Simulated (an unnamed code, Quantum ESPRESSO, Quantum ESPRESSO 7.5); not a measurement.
## Ag(100), 5 layers: capacitance across a vacuum gap

How does the Fermi level of Ag(100), 5 layers move as charge is added against a counter-electrode?

Method: plane-wave DFT, PBE, GBRV ultrasoft pseudopotentials (geometry by the unnamed code with PAW datasets; geometry under PBE), in Quantum ESPRESSO 7.5.

The experiments to compare with:

“Anisotropic work function of elemental crystals” (2019, arxiv:1902.07811) quotes from earlier work for Ag (clean (100) face): work function (clean (100) face) 4.36 eV.

## Step 1: The structure

The cell holds 5 atoms: 5 Ag. Cell: a = 2.892 Å, b = 2.892 Å, c = 23.180 Å, α = 90.0°, β = 90.0°, γ = 90.0°. It derives from Ag. Vacuum lies along c.

## Step 2: Relaxation with the unnamed code

A relaxation in the unnamed code fixes the structure of this slab for the runs on it.

Contents of input.yaml:

```yaml
crystal:
  lattice:
    - [2.8920667351, 0.0, 0.0]
    - [0.0, 2.8920667351, 0.0]
    - [0.0, 0.0, 23.18]
  atoms:
    - { symbol: Ag, position: [0.0, 0.0, 0.3235547886] }
    - { symbol: Ag, position: [0.5, 0.5, 0.4117773943] }
    - { symbol: Ag, position: [0.0, 0.0, 0.5] }
    - { symbol: Ag, position: [0.5, 0.5, 0.5882226057] }
    - { symbol: Ag, position: [0.0, 0.0, 0.6764452114] }
kpoints:
  mp_grid: { grid: [8, 8, 1] }
hamiltonian:
  xc: pbe
scf:
  occupations: { method: fermi_dirac, width: 0.1 }
  convergence: { dr2_threshold: 1.0e-08 }
efield:
  axis: 3
  dipole_correction: true
  ramp_position: 0.97
  ramp_width: 0.04
relax:
  f_tol: 0.01
  constraints: [{ sites: [0, 1, 2] }]
output:
  write_potential: true
  write_density: true
  volumetric_format: npy
```

Launch:

```sh
$ dft run input.yaml --threads 4 --pin off --max-ram 8192MiB --backend cpu --events-out ev --progress --plain --runs-dir out
```

Numbers of over 12 decimals in the logs are rounded to 6 here.

Output:

```text
Engine: dft, aarch64-unknown-linux-gnu
Pseudopotentials: kind: paw
Pseudopotential: Ag, paw, valence charge 19, recommended cutoff 420 eV (normal), Ag.paw
Functional definition: PBE
  parameter kappa = 0.804
  parameter beta = 0.066725
  exchange = pbe_x(kappa = kappa, mu = beta*pi^2/3)
  correlation = pbe_c(beta = beta)
Crystal: 5 atoms, lattice volume = 193.879 Å³
Basis set: ecut = 420 eV, 3769 PW (Γ), exchange–correlation on 40×40×320 points (8 copies of the dense FFT grid, shifted against one another)
Bands: 57, of which v1, the nominal top of the filled ones, is band 48 counted from 1 (47 counted from 0)
Symmetry: 8 space group operations
k-points: 15 of 64
Non-local potential: Ag, projectors of the file, l = 0: 3, l = 1: 2, l = 2: 2, l = 3: 1
PAW form: soft (Blöchl's): semilocal exchange-correlation on the pseudo side does not see the compensation charge
PAW one-centre angular grid: Ag, 590 points (default); XC on 64 Gauss nodes
Initial density: superposition of atomic densities (neutral atoms: chi_scale 0, normalization atom), corrected by the library's trained network
Initial wavefunctions: pseudopotential atomic-orbital guess
Functional: x = pbe(κ = 0.804, μ = 0.219515), c = pbe(β = 0.066725)
SCF iter   1: F=—  HF=-37951.880812 eV  |F-HF|=—  |Δ(HF+E_count)|=         —  Δρ=1.08e-3  dr2=4.86e-3  ethr=1.77e-3  p=0.000 e·Å  D=2.31e-4 V/Å  ΔV_dip=-0.01 eV  dr2_dipole=1.11e-5  V_vac-E_F(+/−)=4.20/4.21 eV  ⟨swp⟩=7.7  Hψ=3497  notcnv=0  defer=12
efield: sawtooth ramp at fractional position 0.9700 (set: `efield.ramp_position`, or a place that a band, a saddle search or an elastic batch's reference lends), width 0.0400; the density the first Hamiltonian is built on has a dipole p = 0.000 e·Å; the dipole correction subtracts the counter field D = 2.31e-4 V/Å, which shifts the + side's vacuum level by -0.01 eV against the − side's; the planar-averaged density in the ramp window peaks in size at 7.9e-6 e/Å³
preconditioner: auto → LDOS  [metal: Δε(μ)=0.187 eV  Ē_g=9.165 eV  σ=0.100 eV  W_gap=0.43  n_scr=44 (ndim 8)  ℏωp=19.8 eV  f_vac=0.515  D(μ)=1.40/eV (n_scr^D=8)  β→1.0]
SCF iter   2: F=—  HF=-37951.885847 eV  |F-HF|=—  |Δ(HF+E_count)|=   5.04e-3  Δρ=9.98e-4  dr2=3.19e-3  ethr=5.12e-6  p=0.000 e·Å  D=2.82e-5 V/Å  ΔV_dip=-0.00 eV  dr2_dipole=2.71e-7  V_vac-E_F(+/−)=4.25/4.25 eV  ⟨swp⟩=2.9  Hψ=1936  notcnv=0  defer=25
SCF iter   3: F=—  HF=-37951.885172 eV  |F-HF|=—  |Δ(HF+E_count)|=   6.75e-4  Δρ=2.54e-4  dr2=1.59e-4  ethr=3.36e-6  p=0.000 e·Å  D=3.41e-5 V/Å  ΔV_dip=-0.00 eV  dr2_dipole=4.06e-8  V_vac-E_F(+/−)=4.24/4.24 eV  ⟨swp⟩=2.0  Hψ=1255  notcnv=0  defer=25
SCF iter   4: F=—  HF=-37951.885177 eV  |F-HF|=—  |Δ(HF+E_count)|=   4.85e-6  Δρ=7.40e-5  dr2=1.05e-5  ethr=1.68e-7  p=0.000 e·Å  D=1.64e-5 V/Å  ΔV_dip=-0.00 eV  dr2_dipole=1.05e-8  V_vac-E_F(+/−)=4.25/4.25 eV  ⟨swp⟩=2.9  Hψ=1609  notcnv=0  defer=25
SCF iter   5: F=—  HF=-37951.885211 eV  |F-HF|=—  |Δ(HF+E_count)|=   3.37e-5  Δρ=2.06e-5  dr2=6.95e-7  ethr=1.11e-8  p=0.000 e·Å  D=6.99e-6 V/Å  ΔV_dip=-0.00 eV  dr2_dipole=1.04e-9  V_vac-E_F(+/−)=4.25/4.25 eV  ⟨swp⟩=2.4  Hψ=1421  notcnv=0  defer=25
SCF iter   6: F=—  HF=-37951.885195 eV  |F-HF|=—  |Δ(HF+E_count)|=   1.54e-5  Δρ=5.65e-6  dr2=7.40e-8  ethr=7.31e-10  p=0.000 e·Å  D=2.52e-6 V/Å  ΔV_dip=-0.00 eV  dr2_dipole=7.61e-12  V_vac-E_F(+/−)=4.25/4.25 eV  ⟨swp⟩=2.1  Hψ=1208  notcnv=0  defer=25
SCF iter   7: F=—  HF=-37951.885195 eV  |F-HF|=—  |Δ(HF+E_count)|=   6.80e-8  Δρ=2.88e-6  dr2=1.66e-8  ethr=1.05e-11  p=0.000 e·Å  D=8.79e-7 V/Å  ΔV_dip=-0.00 eV  dr2_dipole=6.41e-13  V_vac-E_F(+/−)=4.25/4.25 eV  ⟨swp⟩=9.0  Hψ=5472  notcnv=0
SCF iter   8: F=-37951.885195 eV  HF=-37951.885195 eV  |F-HF|=1.98e-9  |Δ(HF+E_count)|=   2.87e-9  Δρ=5.01e-7  dr2=3.31e-10  ethr=1.05e-11  p=0.000 e·Å  D=3.60e-7 V/Å  ΔV_dip=-0.00 eV  dr2_dipole=6.67e-13  V_vac-E_F(+/−)=4.25/4.25 eV  ⟨swp⟩=8.1  Hψ=5000  notcnv=0
SCF 1 converged in 8 iterations: F = -37951.885195 eV  dr2 = 3.31e-10
  greatest PAW one-centre occupation: 1.000 electrons in one spin orbital (limit 2), on the Ag atom at site 2 (counted from 0), in its partial waves of l = 0
relax step   1: F+E_penalty+E_count = -37951.88519533 eV  Δ(F+E_penalty+E_count) = +0.000e0 eV  max|allowed force component| = 1.051e-1 eV/Å  Δτ_max = 0.0000 Å  (8 SCF iters, accepted)
Initial density: handed on by an earlier stage of this run
Initial wavefunctions: those handed on with the density
iter 1 solved again at ethr=2.90e-5 eV; its pass at ethr=3.10e-3 eV (dr2=2.75e-2 eV) is discarded
SCF iter   1: F=—  HF=-37951.899750 eV  |F-HF|=—  |Δ(HF+E_count)|=         —  Δρ=3.59e-3  dr2=2.41e-2  ethr=2.90e-5  p=0.000 e·Å  D=1.59e-6 V/Å  ΔV_dip=-0.00 eV  dr2_dipole=5.68e-5  V_vac-E_F(+/−)=4.26/4.26 eV  ⟨swp⟩=2.0  Hψ=3368  notcnv=0  defer=35
efield: sawtooth ramp at fractional position 0.9700 (set: `efield.ramp_position`, or a place that a band, a saddle search or an elastic batch's reference lends), width 0.0400; the density the first Hamiltonian is built on has a dipole p = 0.000 e·Å; the dipole correction subtracts the counter field D = 1.59e-6 V/Å, which shifts the + side's vacuum level by -0.00 eV against the − side's; the planar-averaged density in the ramp window peaks in size at 1.6e-6 e/Å³
preconditioner: auto → LDOS  [metal: Δε(μ)=0.077 eV  Ē_g=9.089 eV  σ=0.100 eV  W_gap=0.19  n_scr=44 (ndim 8)  ℏωp=19.8 eV  f_vac=0.509  D(μ)=1.58/eV (n_scr^D=8)  β→1.0]
SCF iter   2: F=—  HF=-37951.897985 eV  |F-HF|=—  |Δ(HF+E_count)|=   1.76e-3  Δρ=2.98e-3  dr2=2.90e-2  ethr=2.54e-5  p=0.003 e·Å  D=2.56e-3 V/Å  ΔV_dip=-0.06 eV  dr2_dipole=4.31e-3  V_vac-E_F(+/−)=4.21/4.27 eV  ⟨swp⟩=2.0  Hψ=1509  notcnv=0  defer=35
SCF iter   3: F=—  HF=-37951.891649 eV  |F-HF|=—  |Δ(HF+E_count)|=   6.34e-3  Δρ=6.01e-4  dr2=1.11e-3  ethr=2.54e-5  p=0.000 e·Å  D=3.07e-4 V/Å  ΔV_dip=-0.01 eV  dr2_dipole=2.05e-4  V_vac-E_F(+/−)=4.26/4.27 eV  ⟨swp⟩=2.0  Hψ=1335  notcnv=0  defer=35
SCF iter   4: F=—  HF=-37951.891707 eV  |F-HF|=—  |Δ(HF+E_count)|=   5.79e-5  Δρ=5.76e-4  dr2=6.30e-4  ethr=1.16e-6  p=0.000 e·Å  D=4.05e-4 V/Å  ΔV_dip=-0.01 eV  dr2_dipole=6.09e-7  V_vac-E_F(+/−)=4.26/4.27 eV  ⟨swp⟩=2.2  Hψ=1509  notcnv=0  defer=35
SCF iter   5: F=—  HF=-37951.891559 eV  |F-HF|=—  |Δ(HF+E_count)|=   1.48e-4  Δρ=3.43e-5  dr2=2.83e-6  ethr=6.63e-7  p=0.000 e·Å  D=1.04e-4 V/Å  ΔV_dip=-0.00 eV  dr2_dipole=1.77e-7  V_vac-E_F(+/−)=4.26/4.27 eV  ⟨swp⟩=2.0  Hψ=1464  notcnv=0  defer=35
SCF iter   6: F=—  HF=-37951.891579 eV  |F-HF|=—  |Δ(HF+E_count)|=   2.04e-5  Δρ=1.30e-5  dr2=3.22e-7  ethr=2.98e-9  p=0.000 e·Å  D=6.78e-5 V/Å  ΔV_dip=-0.00 eV  dr2_dipole=2.57e-8  V_vac-E_F(+/−)=4.26/4.27 eV  ⟨swp⟩=2.7  Hψ=1375  notcnv=0  defer=36
SCF iter   7: F=—  HF=-37951.891579 eV  |F-HF|=—  |Δ(HF+E_count)|=   1.47e-7  Δρ=3.86e-6  dr2=3.43e-8  ethr=3.39e-10  p=0.000 e·Å  D=5.41e-5 V/Å  ΔV_dip=-0.00 eV  dr2_dipole=7.77e-10  V_vac-E_F(+/−)=4.26/4.27 eV  ⟨swp⟩=2.0  Hψ=1233  notcnv=0  defer=36
SCF iter   8: F=-37951.891579 eV  HF=-37951.891579 eV  |F-HF|=5.83e-9  |Δ(HF+E_count)|=   1.55e-8  Δρ=1.44e-6  dr2=4.36e-9  ethr=1.05e-11  p=0.000 e·Å  D=4.77e-5 V/Å  ΔV_dip=-0.00 eV  dr2_dipole=7.76e-10  V_vac-E_F(+/−)=4.26/4.27 eV  ⟨swp⟩=8.9  Hψ=5202  notcnv=0
SCF 2 converged in 8 iterations: F = -37951.891579 eV  dr2 = 4.36e-9
relax step   2: F+E_penalty+E_count = -37951.89157945 eV  Δ(F+E_penalty+E_count) = -6.384e-3 eV  max|allowed force component| = 7.917e-2 eV/Å  Δτ_max = 0.1552 Å  (8 SCF iters, accepted)
SCF iter   1: F=—  HF=-37951.895151 eV  |F-HF|=—  |Δ(HF+E_count)|=         —  Δρ=1.34e-3  dr2=3.54e-3  ethr=3.47e-5  p=0.000 e·Å  D=4.74e-5 V/Å  ΔV_dip=-0.00 eV  dr2_dipole=2.68e-5  V_vac-E_F(+/−)=4.26/4.26 eV  ⟨swp⟩=4.7  Hψ=2126  notcnv=0  defer=40
efield: sawtooth ramp at fractional position 0.9700 (set: `efield.ramp_position`, or a place that a band, a saddle search or an elastic batch's reference lends), width 0.0400; the density the first Hamiltonian is built on has a dipole p = 0.000 e·Å; the dipole correction subtracts the counter field D = 4.74e-5 V/Å, which shifts the + side's vacuum level by -0.00 eV against the − side's; the planar-averaged density in the ramp window peaks in size at 7.3e-7 e/Å³
preconditioner: auto → LDOS  [metal: Δε(μ)=0.129 eV  Ē_g=9.112 eV  σ=0.100 eV  W_gap=0.31  n_scr=44 (ndim 8)  ℏωp=19.8 eV  f_vac=0.511  D(μ)=1.51/eV (n_scr^D=8)  β→1.0]
SCF iter   2: F=—  HF=-37951.894959 eV  |F-HF|=—  |Δ(HF+E_count)|=   1.92e-4  Δρ=1.23e-3  dr2=4.20e-3  ethr=3.73e-6  p=-0.001 e·Å  D=-9.85e-4 V/Å  ΔV_dip=0.02 eV  dr2_dipole=1.92e-4  V_vac-E_F(+/−)=4.29/4.26 eV  ⟨swp⟩=2.3  Hψ=1643  notcnv=0  defer=40
SCF iter   3: F=—  HF=-37951.893971 eV  |F-HF|=—  |Δ(HF+E_count)|=   9.88e-4  Δρ=2.82e-4  dr2=1.53e-4  ethr=3.73e-6  p=0.000 e·Å  D=6.05e-6 V/Å  ΔV_dip=-0.00 eV  dr2_dipole=2.75e-6  V_vac-E_F(+/−)=4.26/4.26 eV  ⟨swp⟩=2.0  Hψ=1322  notcnv=0  defer=40
SCF iter   4: F=—  HF=-37951.893959 eV  |F-HF|=—  |Δ(HF+E_count)|=   1.20e-5  Δρ=1.72e-4  dr2=5.45e-5  ethr=1.61e-7  p=-0.000 e·Å  D=-1.13e-4 V/Å  ΔV_dip=0.00 eV  dr2_dipole=6.10e-9  V_vac-E_F(+/−)=4.26/4.26 eV  ⟨swp⟩=2.7  Hψ=1554  notcnv=0  defer=40
SCF iter   5: F=—  HF=-37951.893979 eV  |F-HF|=—  |Δ(HF+E_count)|=   2.00e-5  Δρ=7.25e-5  dr2=1.05e-5  ethr=5.74e-8  p=-0.000 e·Å  D=-7.21e-5 V/Å  ΔV_dip=0.00 eV  dr2_dipole=9.53e-8  V_vac-E_F(+/−)=4.26/4.26 eV  ⟨swp⟩=2.1  Hψ=1159  notcnv=0  defer=40
SCF iter   6: F=—  HF=-37951.893980 eV  |F-HF|=—  |Δ(HF+E_count)|=   1.55e-6  Δρ=2.09e-5  dr2=8.81e-7  ethr=1.11e-8  p=-0.000 e·Å  D=-3.01e-5 V/Å  ΔV_dip=0.00 eV  dr2_dipole=7.22e-8  V_vac-E_F(+/−)=4.26/4.26 eV  ⟨swp⟩=2.0  Hψ=1340  notcnv=0  defer=40
SCF iter   7: F=—  HF=-37951.893954 eV  |F-HF|=—  |Δ(HF+E_count)|=   2.65e-5  Δρ=4.52e-6  dr2=6.17e-8  ethr=9.27e-10  p=-0.000 e·Å  D=-1.90e-5 V/Å  ΔV_dip=0.00 eV  dr2_dipole=1.83e-8  V_vac-E_F(+/−)=4.26/4.26 eV  ⟨swp⟩=2.0  Hψ=1401  notcnv=0  defer=40
SCF iter   8: F=-37951.893954 eV  HF=-37951.893954 eV  |F-HF|=7.84e-9  |Δ(HF+E_count)|=   8.53e-9  Δρ=2.07e-6  dr2=9.35e-9  ethr=1.05e-11  p=-0.000 e·Å  D=-1.19e-5 V/Å  ΔV_dip=0.00 eV  dr2_dipole=3.83e-10  V_vac-E_F(+/−)=4.26/4.26 eV  ⟨swp⟩=9.1  Hψ=5450  notcnv=0
SCF 3 converged in 8 iterations: F = -37951.893954 eV  dr2 = 9.35e-9
relax step   3: F+E_penalty+E_count = -37951.89395380 eV  Δ(F+E_penalty+E_count) = -2.374e-3 eV  max|allowed force component| = 3.669e-3 eV/Å  Δτ_max = 0.0547 Å  (8 SCF iters, accepted)
NSCF: frozen V_eff on 15 k-points
the band table was solved once a step of the walk had ended and its energy, with any forces and stress, was formed, with the checks that follow a solve (4191 applications of the Hamiltonian). They found nothing against the state; the energy, forces and stress were not computed again (output.eigenvalues in the input reference)
WARN: The output density's exchange-correlation potential varies sharply where the density is thin. Do not read a vacuum level from v_tot or v_xc, or from such a field of the output density. On a cell that repeats whose density bears no net charge and no dipole along the vacuum's axis use v_es (v_loc + v_h of the components); under efield.dipole_correction with no amplitude use v_es + v_field, which holds any externa [...]
SCF converged after 8 iterations
Free energy (F): -37951.893954 eV
Harris-Foulkes:  -37951.893954 eV  (|F-HF|=7.84e-9)
Internal energy: -37951.845758 eV  (E = F + TS)
E sigma→0 (E₀):  -37951.869856 eV
Entropy (-TS):   -0.048196 eV (-9.639 meV/atom)
Fermi energy:    5.269590 eV
Dipole field:    D = -0.000039 V/Å  (p = -0.000041 e·Å, saw-weighted, corrected)
Work function:   Φ+ = 4.2608 eV   Φ− = 4.2599 eV
Levels:          The Fermi level and band energies are counted from a zero that moves with the ramp; work functions are not
--- Per-component energies (eV) ---
  E_band       = -2303.648641
  E_kinetic    = 2636.208511
  E_local      = -129243.941223  (includes V_loc(G=0)·N_el)
  E_nonlocal   = 401.166749
  E_hartree    = 63567.550400
  E_xc         = -922.640565
  E_vxc        = -1172.030254  (∫ρ·V_xc dr)
  E_paw        = -19511.507930  (= ΣΔE_a)
  E_vpaw       = -2060.157789  (= ΣTr[D̂ρ^β])
  E_aug_tail   = 0.001631  (compensation charges beyond the density's cutoff)
  E_efield     = 0.000000  (sawtooth field / dipole correction)
  E_vefield    = 0.000973  (∫n·V_field dr)
  E_ewald      = 45121.316670
  E_smearing   = -0.048196  (= −TS)
  E_closure    = 0.000000  (closes the sum)
  Σ components = -37951.893954   (vs F -37951.893954, Δ=0.00e0)
--- Forces (eV/Å), atoms counted from 1 ---
  atom   1  Ag     0.00000000     0.00000000    -0.10870443
  atom   2  Ag     0.00000000     0.00000000    -0.09558023
  atom   3  Ag     0.00000000     0.00000000     0.19740500
  atom   4  Ag     0.00000000     0.00000000     0.00366852
  atom   5  Ag     0.00000000     0.00000000     0.00319051
  max |Σ_I F_I| component: 2.06e-5 eV/Å
--- Band table (eV; the first three rows and the last of 15) ---
  k-point 0: bands = [... 44 lower, 2.2625, 2.3250, 2.4385, 2.4385, 3.3471, 5.4025, 6.5873, 9.2632, ... 5 higher]
  k-point 1: bands = [... 44 lower, 2.1746, 2.3060, 2.3382, 2.4478, 3.8876, 5.8789, 7.2089, 9.5385, ... 5 higher]
  k-point 2: bands = [... 44 lower, 2.1543, 2.3447, 2.3664, 3.0116, 4.9084, 7.0012, 8.6318, 10.3586, ... 5 higher]
  k-point 14: bands = [... 44 lower, 2.7741, 7.5571, 7.5571, 8.9849, 8.9849, 10.8948, 10.8948, 12.0594, ... 5 higher]
--- Relaxed structure (3 steps of the walk, 3 accepted, 0 SCFs on fresh bases) ---
  F+E_penalty+E_count = -37951.89395380 eV   max|allowed force component| = 3.669e-3 eV/Å
  atoms:
    - { symbol: Ag, position: [0.0, 0.0, 0.323555] }
    - { symbol: Ag, position: [0.500000, 0.500000, 0.411777] }
    - { symbol: Ag, position: [0.0, 0.0, 0.500000] }
    - { symbol: Ag, position: [0.500000, 0.500000, 0.591097] }
    - { symbol: Ag, position: [0, 0.0, 0.680783] }
```

Wall time 10 s (4 threads of Arm Neoverse V2, shared host); peak memory 0.55 GiB.

The steps of the relaxation:

```csv
step,energy less that of the first step (eV),largest force component (eV/Å)
1,0.0000,0.1051
2,-0.0064,0.0792
3,-0.0088,0.0037
```

Forces are held to the 8 operations that the run works with; a distortion that breaks them can't arise in this run.

The atoms that moved most (Å):

```csv
atom,dx,dy,dz,length
Ag5,0.000,0.000,0.101,0.101
Ag4,0.000,0.000,0.067,0.067
```

The relaxed structure:

```xyz
5
Lattice="2.8921 0.0000 0.0000 0.0000 2.8921 0.0000 0.0000 0.0000 23.1800" Properties=species:S:1:pos:R:3
Ag    0.0000    0.0000    7.5000
Ag    1.4460    1.4460    9.5450
Ag    0.0000    0.0000   11.5900
Ag    1.4460    1.4460   13.7016
Ag    0.0000    0.0000   15.7806
```

The relaxation lowers the energy by 2 meV an atom. Held were the atoms numbered 1, 2 and 3; the forces quoted are those on the free ones.

Numbers from this step:

| Quantity | Value |
| --- | --- |
| free energy | -37951.8940 eV |
| energy at zero smearing | -37951.8699 eV |
| smearing term TS | 0.04820 eV |
| Fermi energy | 5.270 eV |
| symmetry operations | 8 |
| work function of the upper face | 4.261 eV |
| work function of the lower face | 4.260 eV |
| dipole along the normal | -4.14e-5 e·Å |

(Continued in part 2 of 6.)

[Logs are printed without paths, hosts, clocks, repeated set-up lines and the standing remarks that a program may print on its own settings, such as how far it seeks lower states.]

[Hosts, paths, dates, database ids (printed as entryN), source tags and the programs' standing remarks are cut or masked in the printed files.]

[Maps of the electrostatic potential energy from the unnamed code leave out the sawtooth potential of an applied field or a dipole correction, so their vacuum need not be flat; planar profiles and work functions include it.]
